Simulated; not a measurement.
**Charge state 0 of H_i (bond centre, by Cl) in AgCl (Fm-3m)**

How does the lattice of AgCl (Fm-3m) respond to H_i (bond centre, by Cl) at charge 0, and which states lie at the filling edge? The model is a cell of 54 host atoms with 1 H put in.

Program: an electronic-structure code. Level of theory: plane-wave PAW DFT, r2SCAN; relaxation and single points of a defect supercell. Results are calculated unless marked as measured.

**1. The starting structure**

The cell holds 55 atoms: 27 Ag, 27 Cl and 1 H. Its edges and angles: a = 11.763 Å, b = 11.763 Å, c = 11.763 Å, α = 60.0°, β = 60.0°, γ = 60.0°. It derives from AgCl (space group Fm-3m). Nearest the centre at fractional (0.417, 0.583, 0.583): H55 at 0.00 Å, Cl28 at 1.39 Å, Ag35 at 1.39 Å, Ag51 at 3.10 Å, Ag47 at 3.10 Å, Ag29 at 3.10 Å, Ag33 at 3.10 Å, Cl12 at 3.10 Å.

Known beforehand: the electronic dielectric constant, 5.33, and the static one, 16.41, computed on the host (DFPT, PBEsol, on the r2SCAN cell), and a cell off the functional's own equilibrium shifts the ionic part.

The cell's shortest repeat is 11.8 Å.

The total moment is held at 1 μB.

**2. Relaxing the atoms, r2SCAN**

Random displacements of about 0.05 Å break the site symmetry at the start, so that the relaxation can reach a distorted minimum if there is one. Forces are taken at one point at (¼, ¼, ¼). The electron count is odd, so at least one spin is unpaired; this run locks the moment at 1 μB.

Input file q0_M1.relax/input.yaml:

```yaml
crystal:
  lattice:
    - [0.0, 8.317989, 8.317989]
    - [8.317989, 0.0, 8.317989]
    - [8.317989, 8.317989, 0.0]
  atoms:
    - { symbol: Ag, position: [0.0, 0.0, 0.0] }
    - { symbol: Cl, position: [0.16666667, 0.16666667, 0.16666667] }
    - { symbol: Ag, position: [0.0, 0.0, 0.33333333] }
    - { symbol: Cl, position: [0.16666667, 0.16666667, 0.5] }
    - { symbol: Ag, position: [0.0, 0.0, 0.66666667] }
    - { symbol: Cl, position: [0.16666667, 0.16666667, 0.83333333] }
    - { symbol: Ag, position: [0.0, 0.33333333, 0.0] }
    - { symbol: Cl, position: [0.16666667, 0.5, 0.16666667] }
    - { symbol: Ag, position: [0.0, 0.33333333, 0.33333333] }
    - { symbol: Cl, position: [0.16666667, 0.5, 0.5] }
    - { symbol: Ag, position: [0.0, 0.33333333, 0.66666667] }
    - { symbol: Cl, position: [0.16666667, 0.5, 0.83333333] }
    - { symbol: Ag, position: [0.0, 0.66666667, 0.0] }
    - { symbol: Cl, position: [0.16666667, 0.83333333, 0.16666667] }
    - { symbol: Ag, position: [0.0, 0.66666667, 0.33333333] }
    - { symbol: Cl, position: [0.16666667, 0.83333333, 0.5] }
    - { symbol: Ag, position: [0.0, 0.66666667, 0.66666667] }
    - { symbol: Cl, position: [0.16666667, 0.83333333, 0.83333333] }
    - { symbol: Ag, position: [0.33333333, 0.0, 0.0] }
    - { symbol: Cl, position: [0.5, 0.16666667, 0.16666667] }
    - { symbol: Ag, position: [0.33333333, 0.0, 0.33333333] }
    - { symbol: Cl, position: [0.5, 0.16666667, 0.5] }
    - { symbol: Ag, position: [0.33333333, 0.0, 0.66666667] }
    - { symbol: Cl, position: [0.5, 0.16666667, 0.83333333] }
    - { symbol: Ag, position: [0.33333333, 0.33333333, 0.0] }
    - { symbol: Cl, position: [0.5, 0.5, 0.16666667] }
    - { symbol: Ag, position: [0.33333333, 0.33333333, 0.33333333] }
    - { symbol: Cl, position: [0.5, 0.5, 0.5] }
    - { symbol: Ag, position: [0.33333333, 0.33333333, 0.66666667] }
    - { symbol: Cl, position: [0.5, 0.5, 0.83333333] }
    - { symbol: Ag, position: [0.33333333, 0.66666667, 0.0] }
    - { symbol: Cl, position: [0.5, 0.83333333, 0.16666667] }
    - { symbol: Ag, position: [0.33333333, 0.66666667, 0.33333333] }
    - { symbol: Cl, position: [0.5, 0.83333333, 0.5] }
    - { symbol: Ag, position: [0.33333333, 0.66666667, 0.66666667] }
    - { symbol: Cl, position: [0.5, 0.83333333, 0.83333333] }
    - { symbol: Ag, position: [0.66666667, 0.0, 0.0] }
    - { symbol: Cl, position: [0.83333333, 0.16666667, 0.16666667] }
    - { symbol: Ag, position: [0.66666667, 0.0, 0.33333333] }
    - { symbol: Cl, position: [0.83333333, 0.16666667, 0.5] }
    - { symbol: Ag, position: [0.66666667, 0.0, 0.66666667] }
    - { symbol: Cl, position: [0.83333333, 0.16666667, 0.83333333] }
    - { symbol: Ag, position: [0.66666667, 0.33333333, 0.0] }
    - { symbol: Cl, position: [0.83333333, 0.5, 0.16666667] }
    - { symbol: Ag, position: [0.66666667, 0.33333333, 0.33333333] }
    - { symbol: Cl, position: [0.83333333, 0.5, 0.5] }
    - { symbol: Ag, position: [0.66666667, 0.33333333, 0.66666667] }
    - { symbol: Cl, position: [0.83333333, 0.5, 0.83333333] }
    - { symbol: Ag, position: [0.66666667, 0.66666667, 0.0] }
    - { symbol: Cl, position: [0.83333333, 0.83333333, 0.16666667] }
    - { symbol: Ag, position: [0.66666667, 0.66666667, 0.33333333] }
    - { symbol: Cl, position: [0.83333333, 0.83333333, 0.5] }
    - { symbol: Ag, position: [0.66666667, 0.66666667, 0.66666667] }
    - { symbol: Cl, position: [0.83333333, 0.83333333, 0.83333333] }
    - { symbol: H, position: [0.416667, 0.583333, 0.583333] }
  host:
    repeats: [3, 3, 3]
    atoms:
      - { symbol: Ag, position: [0.0, 0.0, 0.0] }
      - { symbol: Cl, position: [0.5, 0.5, 0.5] }
basis:
  ecutwfc: 500
  xc_grid: 2
hamiltonian:
  xc: r2scan
  pseudopotentials: { kind: paw, paw: { folder: soft_1 } }
kpoints:
  mp_grid: { grid: [1, 1, 1], shift: [0.25, 0.25, 0.25] }
magnetization:
  spin_polarized: true
  initial_magnetization: 1
  spin_locking: { lock_magnetization: hard }
scf:
  occupations: { method: fixed }
  max_iter: 60
output:
  forces: true
  charged_corrections:
    epsilon: 5.33
    static_epsilon: 16.41
    defect_position: [0.416667, 0.583333, 0.583333]
relax:
  f_tol: 0.02
  max_steps: 80
  random_displacement: { amplitude: 0.05, seed: 8172 }
checkpoint:
  write: "../q0_M1.relax.run"
  compress: false
  write_wavefunctions: true
  write_every: 100000
```

Launch:

```sh
$ dft run input.yaml --threads 4 --pin off --max-ram 15073MiB --backend cpu --events-out ev --progress --plain --runs-dir out
```

Numbers of over 12 decimals in the logs are rounded to 6 here.

What it wrote:

```text
[... repeated set-up lines and file paths are left out, and long positions are rounded to six places ...]
Warning: This run holds its total moment fixed (magnetization.spin_locking.lock_magnetization: hard) and mixes its density by anderson or broyden (scf.mixing.algorithm, typed or taken by auto). [...]
Engine: dft, aarch64-unknown-linux-gnu
Pseudopotentials: kind: paw
Pseudopotential: Ag, paw, valence charge 19, recommended cutoff 500 eV (meta_gga), soft_1/Ag.paw
Pseudopotential: Cl, paw, valence charge 7, recommended cutoff 500 eV (meta_gga), soft_1/Cl.paw
Pseudopotential: H, paw, valence charge 1, recommended cutoff 500 eV (meta_gga), soft_1/H.paw
Functional definition: r2SCAN
  parameter k0 = 0.174
  parameter k1 = 0.065
  parameter a1 = 4.9479
  exchange = r2scan_x(k0 = k0, k1 = k1, a1 = a1)
  correlation = r2scan_c
Crystal: 55 atoms, lattice volume = 1151.026 Å³
Basis set: ecut = 500 eV, 29123 PW (Γ), exchange–correlation on 180×180×180 points (8 copies of the dense FFT grid, shifted against one another)
Bands: 423, of which v1, the nominal top of the filled ones, is band 352 counted from 1 (351 counted from 0)
Symmetry: 1 space group operations
k-points: 1
Non-local potential: Ag, projectors of the file, l = 0: 3, l = 1: 2, l = 2: 2, l = 3: 1
Non-local potential: Cl, projectors of the file, l = 0: 2, l = 1: 2, l = 2: 1
Non-local potential: H, projectors of the file, l = 0: 2, l = 1: 1
PAW form: soft (Blöchl's): semilocal exchange-correlation on the pseudo side does not see the compensation charge
PAW frozen core: Ag, regenerated for the run's functional (the file was generated under x = pbe(κ = 0.804, μ = 0.219515), c = pbe(β = 0.066725))
PAW frozen core: Cl, regenerated for the run's functional (the file was generated under x = pbe(κ = 0.804, μ = 0.219515), c = pbe(β = 0.066725))
PAW one-centre angular grid: Ag, 590 points (default); XC on 160 Gauss nodes
PAW one-centre angular grid: Cl, 302 points (default); XC on 160 Gauss nodes
PAW one-centre angular grid: H, 302 points (default); XC on 160 Gauss nodes
Initial density: superposition of atomic densities (chi_scale 0.1, normalization cell, long waves kept (reshape's long-wave potential 0.02 eV rms))
Starting moments: Σ|m| = 1 μB on 55 of 55 sites
Initial wavefunctions: pseudopotential atomic-orbital guess
Functional: x = r2scan, c = r2scan; τ floored in thin density (d = 2e-4 eV/Å³)
SCF iter   1: F=—  HF=-234627.338305 eV  |F-HF|=—  |Δ(HF+E_count)|=         —  Δρ=3.20e-2 (↑3.08e-2 ↓3.20e-2)  dr2=5.57e1  dr2_τ=1.92e-1  dr2_m=6.00e-3  M=1.000 μB ∫|m|=1.000 μB  β_m=1.20  ethr=3.10e-3  ⟨swp⟩=5.0  Hψ=2708  notcnv=0  defer=134
preconditioner: auto → Resta (q_TF=auto, 2.513 Å⁻¹)  ε∞=5.5  [insulator: Δε(μ)=1.053 eV  Ē_g=11.333 eV  n_scr=330 (ndim 8)  ℏωp=24.2 eV  f_vac=0.011  ε∞_Penn≈5.5]
spin=Collinear: Resta preconditioning applied to the charge; magnetization (m = ρ↑ − ρ↓) channel mixes plain (no charge-response kernel on spin).
SCF iter   2: F=—  HF=-234614.400713 eV  |F-HF|=—  |Δ(HF+E_count)|=    1.29e1  Δρ=1.65e-2 (↑1.65e-2 ↓1.65e-2)  dr2=1.72e1  dr2_τ=1.41e-1  dr2_m=2.16e-4  M=1.000 μB ∫|m|=1.042 μB  β_m=1.20  ethr=3.10e-3  ⟨swp⟩=3.0  Hψ=1248  notcnv=0  defer=137  κ⁻¹=1.0e0(r=1)
SCF iter   3: F=—  HF=-234609.467509 eV  |F-HF|=—  |Δ(HF+E_count)|=    4.93e0  Δρ=6.21e-3 (↑6.21e-3 ↓6.18e-3)  dr2=8.83e-1  dr2_τ=9.64e-3  dr2_m=1.10e-4  M=1.000 μB ∫|m|=1.075 μB  β_m=1.20  ethr=2.44e-3  ⟨swp⟩=3.0  Hψ=1160  notcnv=0  defer=137  κ⁻¹=1.6e-2(r=2)
SCF iter   4: F=—  HF=-234609.509645 eV  |F-HF|=—  |Δ(HF+E_count)|=   4.21e-2  Δρ=3.52e-3 (↑3.52e-3 ↓3.52e-3)  dr2=3.19e-1  dr2_τ=2.58e-3  dr2_m=2.97e-5  M=1.000 μB ∫|m|=1.071 μB  β_m=1.20  ethr=1.26e-4  ⟨swp⟩=2.0  Hψ=1377  notcnv=0  defer=139  κ⁻¹=4.3e-3(r=3)
SCF iter   5: F=—  HF=-234609.544804 eV  |F-HF|=—  |Δ(HF+E_count)|=   3.52e-2  Δρ=8.03e-4 (↑7.99e-4 ↓8.03e-4)  dr2=3.58e-2  dr2_τ=2.57e-4  dr2_m=1.27e-5  M=1.000 μB ∫|m|=1.076 μB  β_m=1.20  ethr=4.53e-5  ⟨swp⟩=3.5  Hψ=1751  notcnv=0  defer=139  κ⁻¹=2.4e-4(r=4)
SCF iter   6: F=—  HF=-234609.545915 eV  |F-HF|=—  |Δ(HF+E_count)|=   1.11e-3  Δρ=3.80e-4 (↑3.80e-4 ↓3.61e-4)  dr2=6.15e-3  dr2_τ=1.44e-4  dr2_m=2.28e-5  M=1.000 μB ∫|m|=1.082 μB  β_m=1.20  ethr=5.09e-6  ⟨swp⟩=2.0  Hψ=1203  notcnv=0  defer=139  κ⁻¹=4.0e-5(r=5)
SCF iter   7: F=—  HF=-234609.549073 eV  |F-HF|=—  |Δ(HF+E_count)|=   3.16e-3  Δρ=2.13e-4 (↑2.06e-4 ↓2.13e-4)  dr2=1.10e-3  dr2_τ=2.71e-5  dr2_m=4.37e-6  M=1.000 μB ∫|m|=1.081 μB  β_m=1.20  ethr=8.74e-7  ⟨swp⟩=2.0  Hψ=1337  notcnv=0  defer=139  κ⁻¹=1.9e-5(r=6)
SCF iter   8: F=—  HF=-234609.549740 eV  |F-HF|=—  |Δ(HF+E_count)|=   6.67e-4  Δρ=1.13e-4 (↑1.13e-4 ↓1.06e-4)  dr2=3.49e-4  dr2_τ=1.03e-5  dr2_m=1.00e-6  M=1.000 μB ∫|m|=1.079 μB  β_m=1.20  ethr=1.56e-7  ⟨swp⟩=2.0  Hψ=1175  notcnv=0  defer=139  κ⁻¹=2.8e-6(r=7)
SCF iter   9: F=—  HF=-234609.549859 eV  |F-HF|=—  |Δ(HF+E_count)|=   1.19e-4  Δρ=3.58e-5 (↑2.72e-5 ↓3.58e-5)  dr2=3.55e-5  dr2_τ=4.39e-7  dr2_m=1.38e-6  M=1.000 μB ∫|m|=1.080 μB  β_m=1.20  ethr=4.96e-8  ⟨swp⟩=2.5  Hψ=1386  notcnv=0  defer=139  κ⁻¹=8.8e-7(r=8)
SCF iter  10: F=—  HF=-234609.549854 eV  |F-HF|=—  |Δ(HF+E_count)|=   5.34e-6  Δρ=1.74e-5 (↑1.74e-5 ↓1.40e-5)  dr2=8.31e-6  dr2_τ=1.87e-7  dr2_m=3.58e-7  M=1.000 μB ∫|m|=1.080 μB  β_m=1.20  ethr=1.42e-9  ⟨swp⟩=4.0  Hψ=2532  notcnv=0  κ⁻¹=6.5e-7(r=8)
SCF iter  11: F=-234609.549848 eV  HF=-234609.549848 eV  |F-HF|=3.90e-8  |Δ(HF+E_count)|=   5.88e-6  Δρ=8.85e-6 (↑8.65e-6 ↓8.85e-6)  dr2=2.09e-6  dr2_τ=8.84e-8  dr2_m=1.58e-8  M=1.000 μB ∫|m|=1.080 μB  ethr=1.18e-9  ⟨swp⟩=4.0  Hψ=2229  notcnv=0
SCF 1 converged in 11 iterations: F = -234609.549848 eV  dr2 = 2.09e-6
  greatest PAW one-centre occupation: 1.003 electrons in one spin orbital (limit 2), on the Ag atom at site 34 (counted from 0), in its partial waves of l = 0
relax step   1: F+E_penalty+E_count = -234609.54984821 eV  Δ(F+E_penalty+E_count) = +0.000e0 eV  max|allowed force component| = 6.635e0 eV/Å  Δτ_max = 0.0000 Å  (11 SCF iters, dr2 threshold 1.00e-5 eV, accepted)
[... the SCF cycles and remarks between the steps are left out from here to the last step ...]
relax step   2: F+E_penalty+E_count = -234610.60245239 eV  Δ(F+E_penalty+E_count) = -1.053e0 eV  max|allowed force component| = 2.470e0 eV/Å  Δτ_max = 0.1718 Å  (7 SCF iters, dr2 threshold 1.00e-4 eV, accepted)
relax step   3: F+E_penalty+E_count = -234610.88638189 eV  Δ(F+E_penalty+E_count) = -2.839e-1 eV  max|allowed force component| = 7.047e-1 eV/Å  Δτ_max = 0.1470 Å  (8 SCF iters, dr2 threshold 1.00e-4 eV, accepted)
[...]
relax step   8: F+E_penalty+E_count = -234611.04695389 eV  Δ(F+E_penalty+E_count) = -3.152e-3 eV  max|allowed force component| = 9.889e-2 eV/Å  Δτ_max = 0.1456 Å  (10 SCF iters, dr2 threshold 4.14e-7 eV, accepted)
relax step   9: F+E_penalty+E_count = -234611.05429764 eV  Δ(F+E_penalty+E_count) = -7.344e-3 eV  max|allowed force component| = 4.111e-2 eV/Å  Δτ_max = 0.0920 Å  (9 SCF iters, dr2 threshold 1.59e-6 eV, accepted)
SCF iter   1: F=—  HF=-234611.029046 eV  |F-HF|=—  |Δ(HF+E_count)|=         —  Δρ=2.47e-4 (↑2.29e-4 ↓2.47e-4)  dr2=2.82e-3  dr2_τ=1.08e-2  dr2_m=1.90e-5  M=1.000 μB ∫|m|=1.102 μB  β_m=1.20  ethr=4.09e-6  ⟨swp⟩=5.0  Hψ=1981  notcnv=0  defer=139
SCF iter   2: F=—  HF=-234611.052741 eV  |F-HF|=—  |Δ(HF+E_count)|=   2.37e-2  Δρ=1.21e-4 (↑1.21e-4 ↓1.20e-4)  dr2=6.00e-4  dr2_τ=9.08e-6  dr2_m=7.05e-7  M=1.000 μB ∫|m|=1.102 μB  β_m=1.20  ethr=4.01e-7  ⟨swp⟩=2.0  Hψ=1647  notcnv=0  defer=139  κ⁻¹=1.0e0(r=1)
SCF iter   3: F=—  HF=-234611.052655 eV  |F-HF|=—  |Δ(HF+E_count)|=   8.61e-5  Δρ=7.40e-5 (↑7.35e-5 ↓7.40e-5)  dr2=2.05e-4  dr2_τ=2.63e-6  dr2_m=8.84e-8  M=1.000 μB ∫|m|=1.103 μB  β_m=1.20  ethr=8.54e-8  ⟨swp⟩=2.5  Hψ=1283  notcnv=0  defer=132  κ⁻¹=9.6e-3(r=2)
SCF iter   4: F=—  HF=-234611.052600 eV  |F-HF|=—  |Δ(HF+E_count)|=   5.48e-5  Δρ=2.16e-5 (↑2.16e-5 ↓2.16e-5)  dr2=7.44e-6  dr2_τ=1.65e-7  dr2_m=5.12e-8  M=1.000 μB ∫|m|=1.103 μB  β_m=1.20  ethr=2.92e-8  ⟨swp⟩=2.0  Hψ=1315  notcnv=0  defer=132  κ⁻¹=2.9e-4(r=3)
SCF iter   5: F=—  HF=-234611.055012 eV  |F-HF|=—  |Δ(HF+E_count)|=   2.41e-3  Δρ=1.27e-5 (↑1.27e-5 ↓1.26e-5)  dr2=2.83e-6  dr2_τ=6.31e-8  dr2_m=9.86e-9  M=1.000 μB ∫|m|=1.103 μB  β_m=1.20  ethr=1.06e-9  ⟨swp⟩=2.0  Hψ=1295  notcnv=0  defer=132  κ⁻¹=8.8e-5(r=4)
SCF iter   6: F=—  HF=-234611.055013 eV  |F-HF|=—  |Δ(HF+E_count)|=   1.25e-6  Δρ=3.96e-6 (↑3.73e-6 ↓3.96e-6)  dr2=5.51e-7  dr2_τ=6.35e-9  dr2_m=3.99e-9  M=1.000 μB ∫|m|=1.103 μB  β_m=1.20  ethr=4.03e-10  ⟨swp⟩=2.0  Hψ=1295  notcnv=0  defer=132  κ⁻¹=1.5e-5(r=5)
SCF iter   7: F=—  HF=-234611.055013 eV  |F-HF|=—  |Δ(HF+E_count)|=   6.46e-8  Δρ=1.47e-6 (↑1.47e-6 ↓1.41e-6)  dr2=1.28e-7  dr2_τ=9.42e-10  dr2_m=1.27e-9  M=1.000 μB ∫|m|=1.103 μB  β_m=1.20  ethr=7.84e-11  ⟨swp⟩=2.0  Hψ=1388  notcnv=0  defer=132  κ⁻¹=5.8e-6(r=6)
SCF iter   8: F=-234611.055013 eV  HF=-234611.055013 eV  |F-HF|=1.05e-8  |Δ(HF+E_count)|=   1.75e-8  Δρ=1.15e-6 (↑1.15e-6 ↓1.12e-6)  dr2=4.02e-8  dr2_τ=5.08e-10  dr2_m=1.40e-10  M=1.000 μB ∫|m|=1.103 μB  ethr=1.42e-11  ⟨swp⟩=3.0  Hψ=2260  notcnv=0
SCF 10 converged in 8 iterations: F = -234611.055013 eV  dr2 = 4.02e-8
relax step  10: F+E_penalty+E_count = -234611.05501290 eV  Δ(F+E_penalty+E_count) = -7.153e-4 eV  max|allowed force component| = 1.199e-2 eV/Å  Δτ_max = 0.0080 Å  (8 SCF iters, accepted)
NSCF: frozen V_eff on 1 k-points
the band table was solved once a step of the walk had ended and its energy, with any forces and stress, was formed, with the checks that follow a solve (3403 applications of the Hamiltonian). They found nothing against the state; [...]
iter 1 solved again at ethr=5.71e-12 eV; its pass at ethr=3.10e-3 eV (dr2=4.01e-8 eV) is discarded
SCF iter   1: F=—  HF=-234611.055013 eV  |F-HF|=—  |Δ(HF+E_count)|=         —  Δρ=1.15e-6 (↑1.15e-6 ↓1.12e-6)  dr2=4.00e-8  dr2_τ=5.08e-10  dr2_m=1.40e-10  M=1.000 μB ∫|m|=1.103 μB  β_m=1.20  ethr=5.71e-12  ⟨swp⟩=1.0  Hψ=2352  notcnv=0
SCF iter   2: F=-234611.055013 eV  HF=-234611.055013 eV  |F-HF|=5.68e-9  |Δ(HF+E_count)|=   8.15e-9  Δρ=8.49e-7 (↑8.49e-7 ↓8.48e-7)  dr2=2.56e-8  dr2_τ=2.69e-10  dr2_m=4.93e-12  M=1.000 μB ∫|m|=1.103 μB  ethr=5.69e-12  ⟨swp⟩=3.0  Hψ=1557  notcnv=0
SCF 11 converged in 2 iterations: F = -234611.055013 eV  dr2 = 2.56e-8
NSCF: frozen V_eff on 1 k-points
the band table was solved once a step of the walk had ended and its energy, with any forces and stress, was formed, with the checks that follow a solve (2314 applications of the Hamiltonian). They found nothing against the state; [...]
SCF converged after 2 iterations
Stability not checked: this state was not tested for a lower state beside it, because the mixer in use, unlike msr1, does not test its closes by its own steps (another_mixer; see scf.mixing.algorithm and scf.lower_state_search)
Magnetization: 1.0000 μB (352.0000 up, 351.0000 down)
Absolute magnetization: 1.1342 μB (∫|ρ↑−ρ↓|, with the PAW one-centre terms)
Spin contamination: 0.0056 ħ² per cell (⟨S²⟩ above its minimum at these occupations)
Per-site moments (μB) at R_I (Å): [(-0.00029492, 1.103516), (0.00131322, 1.140055), (0.00797651, 1.118547), [... 52 left out ...]
Free energy (F): -234611.055013 eV
Harris-Foulkes:  -234611.055013 eV  (|F-HF|=5.68e-9)
Internal energy: -234611.055013 eV  (E = F + TS)
E sigma→0 (E₀):  -234611.055013 eV
Fermi energy:    8.526121 (↑ 8.526121, ↓ 7.681207) eV
--- Per-component energies (eV) ---
  E_band       = -10355.194890
  E_kinetic    = 16833.298254
  E_local      = -83750.451824  (includes V_loc(G=0)·N_el)
  E_nonlocal   = 1808.244603
  E_hartree    = 38894.109025
  E_xc         = -6839.049458
  E_vxc        = -9388.176701  (∫ρ·V_xc dr)
  E_paw        = -125498.509481  (= ΣΔE_a)
  E_vpaw       = -14251.666791  (= ΣTr[D̂ρ^β])
  E_aug_tail   = 0.004715  (compensation charges beyond the density's cutoff)
  E_vtau       = 605.334534  (kinetic-family band-sum trace: ∫τ·v_τ [+ j·A + Jᵃ·Aᵃ] dr)
  E_ewald      = -76041.266607
  E_core_change = -17.434240  (= ΣΔE_core)
  E_smearing   = -0.000000  (= −TS)
  E_closure    = -0.000000  (closes the sum)
  Σ components = -234611.055013   (vs F -234611.055013, Δ=0.00e0)
--- Forces (eV/Å), atoms counted from 1 ---
  atom   1  Ag     0.00090540     0.00005314     0.00008383
  atom   2  Cl    -0.00056341     0.00044847     0.00049887
  [... 9 atoms left out ...]
  atom  12  Cl    -0.00051354     0.00018359     0.00184109
  [... 3 atoms left out ...]
  atom  16  Cl    -0.00064642     0.00200096     0.00026241
  [... 11 atoms left out ...]
  atom  28  Cl    -0.00019015    -0.00110417    -0.00097195
  atom  29  Ag     0.00036878    -0.00017378     0.00166180
  [... 3 atoms left out ...]
  atom  33  Ag     0.00027620     0.00170525    -0.00003969
  atom  34  Cl     0.00105966     0.00023171    -0.00084140
  atom  35  Ag     0.01190566    -0.00253928    -0.00241047
  [... 11 atoms left out ...]
  atom  47  Ag    -0.00050185    -0.00153809    -0.00025408
  [... 3 atoms left out ...]
  atom  51  Ag    -0.00053666    -0.00038436    -0.00155291
  [... 3 atoms left out ...]
  atom  55  H     -0.01170909    -0.00098663    -0.00079962
  max |Σ_I F_I| component: 5.32e-3 eV/Å
--- Band table (eV) ---
  k-point 0 ↑: bands = ["-85.4165", "-84.4582", "-84.3836", "-84.3426", [... 415 left out ...] "16.4294", "16.4382", "16.4857", "16.4860"]
  k-point 0 ↓: bands = ["-85.2736", "-84.4412", "-84.3838", "-84.3421", [... 415 left out ...] "16.4369", "16.4518", "16.4960", "16.4965"]
--- Relaxed structure (10 steps of the walk, 10 accepted, 0 SCFs on fresh bases) ---
  F+E_penalty+E_count = -234611.05501290 eV   max|allowed force component| = 1.199e-2 eV/Å
  atoms:
    - { symbol: Ag, position: [-0.003249, 0.002698, 0.002389] }
    - { symbol: Cl, position: [0.167263, 0.166390, 0.166027] }
    [... 9 atoms left out ...]
    - { symbol: Cl, position: [0.161904, 0.497041, 0.837674] }
    [... 3 atoms left out ...]
    - { symbol: Cl, position: [0.161940, 0.837967, 0.496762] }
    [... 11 atoms left out ...]
    - { symbol: Cl, position: [0.528423, 0.472981, 0.472686] }
    - { symbol: Ag, position: [0.334666, 0.334776, 0.665783] }
    [... 3 atoms left out ...]
    - { symbol: Ag, position: [0.334659, 0.666097, 0.334489] }
    - { symbol: Cl, position: [0.501504, 0.835325, 0.497497] }
    - { symbol: Ag, position: [0.307480, 0.689398, 0.689187] }
    [... 11 atoms left out ...]
    - { symbol: Ag, position: [0.664895, 0.335378, 0.665093] }
    [... 3 atoms left out ...]
    - { symbol: Ag, position: [0.664830, 0.665442, 0.335052] }
    [... 3 atoms left out ...]
    - { symbol: H, position: [0.404220, 0.590504, 0.590387] }
```

Run time: 17 min. Hardware: 4 threads of Arm Neoverse V1, shared host; peak memory 7 GiB.

Relaxation path:

```csv
step,energy less that of the first step (eV),largest force component (eV/Å)
1,0.0000,6.6349
2,-1.0526,2.4698
3,-1.3365,0.7047
4,-1.3895,0.4288
5,-1.4197,0.5757
6,-1.4885,0.1704
7,-1.4940,0.0688
8,-1.4971,0.0989
9,-1.5045,0.0411
10,-1.5052,0.0120
```

The atoms that moved most (Å, from the sites as typed, ahead of the random displacement, the mean shift of all atoms taken out):

```
atom      dx      dy      dz  length
Cl28  -0.447   0.013   0.013   0.447
Ag35   0.381  -0.023  -0.024   0.383
Ag45  -0.235   0.016   0.016   0.236
 H55   0.123  -0.041  -0.042   0.136
Cl18   0.119   0.013   0.013   0.120
Cl12   0.016   0.001  -0.063   0.065
Cl16   0.016  -0.062   0.001   0.064
Cl38  -0.050  -0.012  -0.013   0.053
```

The largest force component ends at 0.0120 eV/Å, within the tolerance of 0.02 eV/Å. The energy fell by 1.51 eV, counted from the randomly displaced start.

Neighbours of H55 at the end:

```
atom  distance (Å)
Ag35         1.645
Cl28         1.958
Cl12         3.072
Cl16         3.073
Ag29         3.094
Ag33         3.095
Cl30         3.113
Cl34         3.114
Ag47         3.168
Ag51         3.169
```

(Continued in part 2 of 2.)

[Logs are printed without paths, hosts, clocks, repeated set-up lines and the standing remarks that a program may print on its own settings, such as how far it seeks lower states.]

[Hosts, paths, dates, database ids (printed as entryN), source tags and the programs' standing remarks are cut or masked in the printed files.]

[A defect's name tells the site on which it was built; relaxed atoms can leave that site.]

[For some hosts the program warned that the k-mesh of the response run may be too coarse for force constants and the static dielectric constant; such warnings are not shown here.]
